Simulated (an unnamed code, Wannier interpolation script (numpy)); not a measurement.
**PbSe: Hall response under strain**

Aim: follow the Hall conductivities of PbSe as the cell is strained.

Main program and level: unnamed code; PBE, plane waves, spinors with spin–orbit coupling; Wannier interpolation.

## Step 1: Set-up

Symmetry: Fm-3m, No. 225, cubic system. Conventional cell: a = 6.121 Å, b = 6.121 Å, c = 6.121 Å, α = 90.00°, β = 90.00°, γ = 90.00°. Nearest to Pb lie 6 Se at 3.06 Å. Nearest to Se lie 6 Pb at 3.06 Å. Farther neighbours and most contacts between anions are not listed.

The cell is taken from the Crystallography Open Database. 

## Step 2: Self-consistent run, the unnamed code

A spin Hall current needs spin–orbit coupling here, so the states are spinors from the start. The run fixes the density and the energy scale for the windows of the Wannier step. A path through the zone is solved too, as a test for the model.

File input.yaml:

```yaml
crystal:
  lattice:
    - [0.0, 3.06065, 3.06065]
    - [3.06065, 0.0, 3.06065]
    - [3.06065, 3.06065, 0.0]
  atoms:
    - { symbol: Pb, position: [0.0, 0.0, 0.0] }
    - { symbol: Se, position: [0.5, 0.5, 0.5] }
kpoints:
  mp_grid: { grid: [6, 6, 6] }
  band_path:
    path:
      - [0.0, 0.0, 0.0]
      - [0.5, 0.0, 0.5]
      - [0.625, 0.25, 0.625]
      - [0.375, 0.375, 0.75]
      - [0.0, 0.0, 0.0]
      - [0.5, 0.5, 0.5]
    npoints: 15
scf:
  occupations: { method: fermi_dirac, width: 0.05 }
  n_extra_bands: 8
  max_iter: 120
hamiltonian:
  xc: pbe
magnetization:
  noncollinear: true
  spin_orbit: true
output:
  write_bands: true
  eigenvalues: true
checkpoint:
  write: ck
```

Started as:

```
$ dft run input.yaml --threads 4 --pin off --max-ram 9216MiB --backend cpu --events-out ev --progress --plain --runs-dir out
```

Numbers of over 12 decimals in the logs are rounded to 6 here.

Log:

```text
scf.n_extra_bands = 8 over 30 filled bands (N_el = 30.0): the run solves 38 bands
Engine: dft, x86_64-unknown-linux-gnu
Pseudopotentials: kind: paw_fr
Pseudopotential: Pb, paw_fr, valence charge 14, recommended cutoff 420 eV (normal), Pb.paw#standard-fr
Pseudopotential: Se, paw_fr, valence charge 16, recommended cutoff 420 eV (normal), Se.paw#standard-fr
Functional definition: PBE
[...]
k-point 0: bands = [... 26 lower, 7.2641, 7.2641, 7.2641, 7.2641, 12.0615, 12.0615, 14.4239, 14.4239, ... 4 higher]
  k-point 1: bands = [... 26 lower, 7.3213, 7.3213, 7.6260, 7.6260, 11.1749, 11.1749, 12.7882, 12.7882, ... 4 higher]
  k-point 2: bands = [... 26 lower, 7.4766, 7.4766, 8.3010, 8.3010, 9.8117, 9.8117, 11.1006, 11.1006, ... 4 higher]
  k-point 15: bands = [... 26 lower, 5.1542, 5.1542, 7.3304, 7.3304, 11.6728, 11.6728, 13.4148, 13.4148, ... 4 higher]
[key lines of the parts left out:]
SCF converged after 8 iterations
Magnetization: |M| = 0.0000 μB,  M = (+0.0000, +0.0000, +0.0000) μB
Free energy (F): -17415.279264 eV
Fermi energy:    8.915840 eV
```

Wall time 3.2 s (4 threads of Intel Xeon Platinum 8559C (Emerald Rapids), shared host); peak memory 0.65 GiB; 11 s of CPU time.

This step gave:

| Property | Result |
| --- | --- |
| Fermi energy | 8.916 eV |
| gap, the smaller of mesh and path | 0.198 eV |

The run, held to time reversal, converged; its Fermi energy lies at 8.92 eV on this program's zero.

## Step 3: Wannier functions

Hall sums need up to millions of k-points, far too many to solve directly. Wannier functions carry the Hamiltonian from a coarse mesh to any point. States in the frozen window are kept exactly on the mesh, and the wide outer window gives the s and p orbitals states to project on.

Trial orbitals: Pb 6s, Pb 6p, Se 4s and Se 4p (16 spinor functions). The windows are counted from the Fermi energy of the run before: outer to 11.2 eV above it, frozen to 2.0 eV.

input.yaml, the sections that differ from step 2:

```yaml
kpoints:
  mp_grid: { grid: [6, 6, 6] }
checkpoint:
  read: ck
output:
  wannier:
    kmesh: [4, 4, 4]
    projections:
      - { species: Pb, l: s, shell: 6 }
      - { species: Pb, l: p, shell: 6 }
      - { species: Se, l: s, shell: 4 }
      - { species: Se, l: p, shell: 4 }
    seedname: w
    disentanglement: { window: [-4.78, 20.16], frozen_window: [-4.78, 10.9] }
# crystal, scf, hamiltonian, magnetization: as in step 2
```

Log:

```text
[...]
Crystal: 2 atoms, lattice volume = 57.342 Å³
Basis set: ecut = 420 eV, 1139 PW (Γ)
Bands: 38, of which v1, the nominal top of the filled ones, is band 30 counted from 1 (29 counted from 0)
Symmetry: 48 space group operations + 48 with time reversal
[...]
k-points: 16 of 216
Projection manifold: j_resolved (fully-relativistic pseudo-atomic orbitals)
[...]
k-point 0: bands = [... 26 lower, 7.2642, 7.2642, 7.2642, 7.2642, 12.0616, 12.0616, 14.4240, 14.4240, ... 4 higher]
  k-point 1: bands = [... 26 lower, 7.3214, 7.3214, 7.6260, 7.6260, 11.1750, 11.1750, 12.7883, 12.7883, ... 4 higher]
  k-point 2: bands = [... 26 lower, 7.4767, 7.4767, 8.3011, 8.3011, 9.8118, 9.8118, 11.1007, 11.1007, ... 4 higher]
  k-point 15: bands = [... 26 lower, 5.1543, 5.1543, 7.3305, 7.3305, 11.6729, 11.6729, 13.4148, 13.4148, ... 4 higher]
[key lines of the parts left out:]
SCF converged after 3 iterations
Magnetization: |M| = 0.0000 μB,  M = (+0.0000, +0.0000, +0.0000) μB
Free energy (F): -17415.279264 eV
Fermi energy:    8.915935 eV
```

It took 5.2 s on 4 threads; peak memory 0.67 GiB; 16 s of CPU time.

The run wrote the overlaps, projections and energies for the next step.

## Step 4: Berry-phase sums

The spin Berry curvature peaks sharply where spin–orbit coupling splits states near the Fermi energy, so the sum is repeated on finer meshes, and a temperature smooths the occupation step.

A script picks the subspace from the projections, lowers the spread by a short descent, and takes spin and orbital operators from the orthonormalised projections. Pairs of states closer than 0.02 eV are damped in the spin and orbital sums (the key broadening serves the optics alone). Meshes are rounded to multiples of the Wannier mesh, and the results are averaged over the point group, which imposes its zeros and equalities. The tops of the windows are set anew from the energies on the Wannier mesh. 

File berry.in:

```
seed = w
model = projections
fermi_energy = 8.91580
temperature = 300
threads = 4
meshes = 28 28 28  60 60 60  88 88 88
reduce_mesh = true
outer_window = -4.78 18.03
frozen_window = -4.78 11.15
subspace_iterations = 15
spread_steps = 150
start = atomic
broadening = 0.05
bands_file = bands.tsv
path = 0 0 0  0.5 0 0.5  0.625 0.25 0.625  0.375 0.375 0.75  0 0 0  0.5 0.5 0.5
check_window = 1.6
```

Started as:

```
$ python berry.py berry.in
```

Log:

```text
Wannier interpolation of Berry-phase quantities

 bands 50, functions 16, k-points 64 (4 4 4), neighbours 8
 states in the outer window: 18 to 26; frozen: 10 to 14
 subspace: Omega_I = 23.3222 A^2 after 8 iterations; least singular value of the projections 5.53e-01; spread descent 14 steps; share on the trial orbitals 0.9992
 total spread 33.0747 A^2
   n      centre (A)                     spread (A^2)
   1    0.0000    0.0000    0.0000     1.5148
   2    0.0000    0.0000    0.0000     1.5148
   3    0.0000    0.0000    0.0000     2.8696
   4    0.0000    0.0000    0.0000     2.8696
   5    0.0000    0.0000    0.0000     2.8697
   6    0.0000    0.0000    0.0000     2.8697
[...]
sums are averaged over 96 operations of the point group (48 with time reversal)

 bands on the path within 1.6 eV of the Fermi level: miss against the run's own, r.m.s. 14.9 meV, largest 42 meV (298 levels)
 model ready after 1 s

 anomalous Hall conductivity at the Fermi level (S/cm)
   mesh            T = 0: yz          zx          xy    |  T: yz          zx          xy       seconds   points summed
   28   28   28          0.0         0.0         0.0  |         0.0         0.0         0.0       2.4     21952
   60   60   60          0.0         0.0         0.0  |         0.0         0.0         0.0       0.9      7680
   88   88   88          0.0         0.0         0.0  |         0.0         0.0         0.0       2.5     20992
 mesh 28 28 28: spin Hall z:xy x:yz y:zx     239.1     239.1     239.1; orbital     -22.1     -22.1     -22.1; Nernst   0.000   0.000   0.000
 mesh 60 60 60: spin Hall z:xy x:yz y:zx     239.4     239.4     239.4; orbital     -22.4     -22.4     -22.4; Nernst   0.000   0.000   0.000
 mesh 88 88 88: spin Hall z:xy x:yz y:zx     239.4     239.4     239.4; orbital     -22.4     -22.4     -22.4; Nernst   0.000   0.000   0.000
 largest part removed by the averaging on the shifted mesh 28 28 28 (noise of model and mesh): ahc 0, shc 1, ohc 1

 at the Fermi level, T = 300 K: states below 10.000, density of states 0.001 /eV a cell
[...]
plasma energies xx yy zz (eV):    0.052    0.052    0.052
[...]
spin Hall conductivity ((hbar/e) S/cm); rows current, columns field
   x         0.0        0.0        0.0
             0.0        0.0      239.4
             0.0     -239.4        0.0
   y         0.0        0.0     -239.4
             0.0        0.0        0.0
           239.4        0.0        0.0
   z         0.0      239.4        0.0
          -239.4        0.0        0.0
             0.0        0.0        0.0
 orbital (atom-centred) Hall conductivity ((hbar/e) S/cm); rows current, columns field
   x         0.0        0.0        0.0
             0.0        0.0      -22.4
             0.0       22.4        0.0
   y         0.0        0.0       22.4
             0.0        0.0        0.0
           -22.4        0.0        0.0
   z         0.0      -22.4        0.0
            22.4        0.0        0.0
             0.0        0.0        0.0
[...]
done after 7 s
```

Elapsed: 7 s, on 4 threads; peak memory 0.15 GiB.

The model follows the run's bands within 1.6 eV of the Fermi energy to 15 meV r.m.s. and 42 meV at worst, inside the 50 and 400 meV that were set as limits.

On the meshes from coarse to fine the spin Hall component z:xy at 300 K reads 239, 239 and 239 (hbar/e) S/cm. The last step changes it by under 1 %, so at the Fermi energy the sum has settled for this model.

T = 300 K, mesh [88, 88, 88]. Table of spin Hall conductivity, z:xy = x:yz = y:zx by shift of the Fermi energy, zero at the neutral filling:

```tsv
shift of the Fermi energy (eV)	spin Hall conductivity, z:xy = x:yz = y:zx ((hbar/e) S/cm)
-1.50	347
-1.40	356
-1.30	359
-1.20	354
-1.10	346
-1.00	335
-0.90	324
-0.80	314
-0.65	282
-0.55	249
-0.45	211
-0.35	170
-0.25	163
-0.15	203
-0.05	238
0.00	239
0.05	238
0.15	205
0.25	161
0.35	141
0.45	136
0.55	140
0.65	148
0.80	174
0.90	194
1.00	209
1.10	221
1.20	230
1.30	236
1.40	240
1.50	243
```

## Step 5: SCF on spinors, the unnamed code

The cell is changed (volume strain -0.060, counted from the unstrained cell), and the chain is run anew.

The cell differs from the one that the last finished run ended in (a 4.328 → 4.240 Å, b 4.328 → 4.240 Å, c 4.328 → 4.240 Å).

input.yaml, the sections that differ from step 3:

```yaml
crystal:
  lattice:
    - [0.0, 2.99817022, 2.99817022]
    - [2.99817022, 0.0, 2.99817022]
    - [2.99817022, 2.99817022, 0.0]
  atoms:
    - { symbol: Pb, position: [0.0, 0.0, 0.0] }
    - { symbol: Se, position: [0.5, 0.5, 0.5] }
kpoints:
  mp_grid: { grid: [6, 6, 6] }
  band_path:
    path:
      - [0.0, 0.0, 0.0]
      - [0.5, 0.0, 0.5]
      - [0.625, 0.25, 0.625]
      - [0.375, 0.375, 0.75]
      - [0.0, 0.0, 0.0]
      - [0.5, 0.5, 0.5]
    npoints: 15
output:
  write_bands: true
  eigenvalues: true
checkpoint:
  write: ck
# scf, hamiltonian, magnetization: as in step 3
```

Started as:

```
$ dft run input.yaml --threads 4 --pin off --max-ram 9216MiB --backend cpu --events-out ev --progress --plain --runs-dir out
```

Log:

```text
[...]
Crystal: 2 atoms, lattice volume = 53.901 Å³
Basis set: ecut = 420 eV, 1067 PW (Γ)
Bands: 38, of which v1, the nominal top of the filled ones, is band 30 counted from 1 (29 counted from 0)
Symmetry: 48 space group operations + 48 with time reversal
[...]
k-points: 16 of 216
Projection manifold: j_resolved (fully-relativistic pseudo-atomic orbitals)
[...]
k-point 0: bands = [... 26 lower, 8.0213, 8.0213, 8.0213, 8.0213, 13.1973, 13.1973, 15.6162, 15.6162, ... 4 higher]
  k-point 1: bands = [... 26 lower, 8.0865, 8.0865, 8.4927, 8.4927, 12.2280, 12.2280, 13.8331, 13.8331, ... 4 higher]
  k-point 2: bands = [... 26 lower, 8.2631, 8.2631, 9.2758, 9.2758, 10.8057, 10.8057, 12.0469, 12.0469, ... 4 higher]
  k-point 15: bands = [... 26 lower, 5.7524, 5.7524, 8.1661, 8.1661, 12.7621, 12.7621, 14.3287, 14.3287, ... 4 higher]
[key lines of the parts left out:]
SCF converged after 7 iterations
Magnetization: |M| = 0.0000 μB,  M = (+0.0000, +0.0000, +0.0000) μB
Free energy (F): -17415.202418 eV
Fermi energy:    9.913032 eV
```

Run time: 3 s. Hardware: 4 threads; peak memory 0.63 GiB; 11 s of CPU time.

Numbers from this step:

```yaml
fermi_energy: 9.913 eV
gap_the_smaller_of_mesh_and_path: 0.426 eV
```

The run, held to time reversal, converged; its Fermi energy lies at 9.91 eV on this program's zero.

## Step 6: Overlaps and projections

The Wannier step is made anew for this run.

Trial orbitals: Pb 6s, Pb 6p, Se 4s and Se 4p (16 spinor functions). The windows are counted from the Fermi energy of the run before: outer to 11.5 eV above it, frozen to 1.9 eV.

input.yaml, the sections that differ from step 5:

```yaml
kpoints:
  mp_grid: { grid: [6, 6, 6] }
checkpoint:
  read: ck
output:
  wannier:
    kmesh: [4, 4, 4]
    projections:
      - { species: Pb, l: s, shell: 6 }
      - { species: Pb, l: p, shell: 6 }
      - { species: Se, l: s, shell: 4 }
      - { species: Se, l: p, shell: 4 }
    seedname: w
    disentanglement: { window: [-4.29, 21.46], frozen_window: [-4.29, 11.8] }
# crystal, scf, hamiltonian, magnetization: as in step 5
```

Log:

```text
[...]
Crystal: 2 atoms, lattice volume = 53.901 Å³
Basis set: ecut = 420 eV, 1067 PW (Γ)
Bands: 38, of which v1, the nominal top of the filled ones, is band 30 counted from 1 (29 counted from 0)
Symmetry: 48 space group operations + 48 with time reversal
[...]
k-points: 16 of 216
Projection manifold: j_resolved (fully-relativistic pseudo-atomic orbitals)
[...]
k-point 0: bands = [... 26 lower, 8.0213, 8.0213, 8.0213, 8.0213, 13.1973, 13.1973, 15.6162, 15.6162, ... 4 higher]
  k-point 1: bands = [... 26 lower, 8.0864, 8.0864, 8.4927, 8.4927, 12.2280, 12.2280, 13.8331, 13.8331, ... 4 higher]
  k-point 2: bands = [... 26 lower, 8.2631, 8.2631, 9.2759, 9.2759, 10.8057, 10.8057, 12.0469, 12.0469, ... 4 higher]
  k-point 15: bands = [... 26 lower, 5.7524, 5.7524, 8.1661, 8.1661, 12.7621, 12.7621, 14.3287, 14.3287, ... 4 higher]
[key lines of the parts left out:]
SCF converged after 3 iterations
Magnetization: |M| = 0.0000 μB,  M = (+0.0000, +0.0000, +0.0000) μB
Free energy (F): -17415.202418 eV
Fermi energy:    9.913046 eV
```

Run time: 5 s. Hardware: 4 threads; peak memory 0.66 GiB; 16 s of CPU time.

The run wrote the overlaps, projections and energies for the next step.

## Step 7: Berry-phase sums

The script again builds its own model from the overlaps and sums it.

File berry.in:

```
seed = w
model = projections
fermi_energy = 9.91279
temperature = 300
threads = 4
meshes = 28 28 28  60 60 60  92 92 92
reduce_mesh = true
outer_window = -4.29 19.10
frozen_window = -4.29 12.05
subspace_iterations = 15
spread_steps = 150
start = atomic
broadening = 0.1
bands_file = bands.tsv
path = 0 0 0  0.5 0 0.5  0.625 0.25 0.625  0.375 0.375 0.75  0 0 0  0.5 0.5 0.5
check_window = 1.71
```

Started as:

```
$ python berry.py berry.in
```

Log:

```text
Wannier interpolation of Berry-phase quantities

 bands 50, functions 16, k-points 64 (4 4 4), neighbours 8
 states in the outer window: 18 to 26; frozen: 10 to 14
 subspace: Omega_I = 23.3841 A^2 after 7 iterations; least singular value of the projections 5.27e-01; spread descent 14 steps; share on the trial orbitals 0.9991
 total spread 33.0766 A^2
   n      centre (A)                     spread (A^2)
   1    0.0000    0.0000    0.0000     1.5098
   2    0.0000    0.0000    0.0000     1.5098
   3    0.0000    0.0000    0.0000     2.8579
   4    0.0000    0.0000    0.0000     2.8579
   5    0.0000    0.0000    0.0000     2.8580
   6    0.0000    0.0000    0.0000     2.8580
[...]
sums are averaged over 96 operations of the point group (48 with time reversal)

 bands on the path within 1.71 eV of the Fermi level: miss against the run's own, r.m.s. 18.3 meV, largest 61 meV (278 levels)
 model ready after 1 s

 anomalous Hall conductivity at the Fermi level (S/cm)
   mesh            T = 0: yz          zx          xy    |  T: yz          zx          xy       seconds   points summed
   28   28   28          0.0         0.0         0.0  |         0.0         0.0         0.0       2.5     21952
   60   60   60          0.0         0.0         0.0  |         0.0         0.0         0.0       1.0      7680
   92   92   92          0.0         0.0         0.0  |         0.0         0.0         0.0       2.7     23296
 mesh 28 28 28: spin Hall z:xy x:yz y:zx     339.9     339.9     339.9; orbital     -71.8     -71.8     -71.8; Nernst   0.000   0.000   0.000
 mesh 60 60 60: spin Hall z:xy x:yz y:zx     340.0     340.0     340.0; orbital     -71.9     -71.9     -71.9; Nernst   0.000   0.000   0.000
 mesh 92 92 92: spin Hall z:xy x:yz y:zx     340.0     340.0     340.0; orbital     -71.9     -71.9     -71.9; Nernst   0.000   0.000   0.000
 largest part removed by the averaging on the shifted mesh 28 28 28 (noise of model and mesh): ahc 0, shc 0, ohc 0

 at the Fermi level, T = 300 K: states below 10.000, density of states 0.000 /eV a cell
[...]
plasma energies xx yy zz (eV):    0.015    0.015    0.015
[...]
spin Hall conductivity ((hbar/e) S/cm); rows current, columns field
   x         0.0        0.0        0.0
             0.0        0.0      340.0
             0.0     -340.0        0.0
   y         0.0        0.0     -340.0
             0.0        0.0        0.0
           340.0        0.0        0.0
   z         0.0      340.0        0.0
          -340.0        0.0        0.0
             0.0        0.0        0.0
 orbital (atom-centred) Hall conductivity ((hbar/e) S/cm); rows current, columns field
   x         0.0        0.0        0.0
             0.0        0.0      -71.9
             0.0       71.9        0.0
   y         0.0        0.0       71.9
             0.0        0.0        0.0
           -71.9        0.0        0.0
   z         0.0      -71.9        0.0
            71.9        0.0        0.0
             0.0        0.0        0.0
[...]
done after 7 s
```

Elapsed: 7.3 s, on 4 threads; peak memory 0.15 GiB; 25 s of CPU time.

The model follows the run's bands within 1.71 eV of the Fermi energy to 18 meV r.m.s. and 61 meV at worst, inside the 50 and 400 meV that were set as limits.

On the meshes from coarse to fine the spin Hall component z:xy at 300 K reads 340, 340 and 340 (hbar/e) S/cm. The last step changes it by under 1 %, so at the Fermi energy the sum has settled for this model.

## Step 8: SCF on spinors, the unnamed code

The cell is changed (axial strain -0.040, counted from the unstrained cell), and the chain is run anew.

The cell differs from the one that the last finished run ended in (a 4.240 → 4.288 Å, b 4.240 → 4.288 Å, c 4.240 → 4.418 Å, α 60.0 → 59.0°, β 60.0 → 59.0°, γ 60.0 → 62.0°).

input.yaml, the sections that differ from step 6:

```yaml
crystal:
  lattice:
    - [0.0, 3.12376283, 2.938224]
    - [3.12376283, 0.0, 2.938224]
    - [3.12376283, 3.12376283, 0.0]
  atoms:
    - { symbol: Pb, position: [0.0, 0.0, 0.0] }
    - { symbol: Se, position: [0.5, 0.5, 0.5] }
kpoints:
  mp_grid: { grid: [6, 6, 6] }
  band_path:
    path:
      - [0.0, 0.0, 0.0]
      - [0.0, 0.5, 0.5]
      - [0.25, 0.75, 0.5]
      - [0.0, 0.5, 0.0]
      - [0.0, 0.0, 0.0]
      - [0.5, 0.5, 0.0]
    npoints: 15
output:
  write_bands: true
  eigenvalues: true
checkpoint:
  write: ck
# scf, hamiltonian, magnetization: as in step 6
```

Started as:

```
$ dft run input.yaml --threads 4 --pin off --max-ram 9216MiB --backend cpu --events-out ev --progress --plain --runs-dir out
```

Log:

```text
[...]
Crystal: 2 atoms, lattice volume = 57.342 Å³
Basis set: ecut = 420 eV, 1145 PW (Γ)
Bands: 38, of which v1, the nominal top of the filled ones, is band 30 counted from 1 (29 counted from 0)
Symmetry: 16 space group operations + 16 with time reversal
[...]
k-points: 30 of 216
Projection manifold: j_resolved (fully-relativistic pseudo-atomic orbitals)
[...]
k-point 0: bands = [... 26 lower, 7.2069, 7.2069, 7.4255, 7.4255, 11.9465, 11.9465, 13.9742, 13.9742, ... 4 higher]
  k-point 1: bands = [... 26 lower, 7.3321, 7.3321, 7.6547, 7.6547, 11.0731, 11.0731, 12.6036, 12.6036, ... 4 higher]
  k-point 2: bands = [... 26 lower, 7.4674, 7.4674, 8.3169, 8.3169, 9.7676, 9.7676, 11.0603, 11.0603, ... 4 higher]
  k-point 29: bands = [... 26 lower, 5.3761, 5.3761, 5.8485, 5.8485, 12.5794, 12.5794, 13.4537, 13.4537, ... 4 higher]
[key lines of the parts left out:]
SCF converged after 7 iterations
Magnetization: |M| = 0.0000 μB,  M = (+0.0000, +0.0000, +0.0000) μB
Free energy (F): -17415.223692 eV
Fermi energy:    8.955568 eV
```

The job ended after 3.7 s (4 threads; peak memory 0.67 GiB; 14 s of CPU time).

Numbers from this step:

- Fermi energy: 8.956 eV
- gap, the smaller of mesh and path: 0.282 eV

The run, held to time reversal, converged; its Fermi energy lies at 8.96 eV on this program's zero.

[end of part 1 of 2]

[Logs and program files are shortened in this print: banners, set-up blocks, solver, clock and traceback lines can be left out without a mark of their own.]

[Logs are printed without paths, hosts, clocks, repeated set-up lines and the standing remarks that a program may print on its own settings, such as how far it seeks lower states.]

[Hosts, paths, dates, database ids (printed as entryN), source tags and the programs' standing remarks are cut or masked in the printed files.]

[Where a cell is said to come from a database of computed structures, the database is the Materials Project.]

[Lattice constants of own cells that a recipe calls measured were typed without a cited source.]
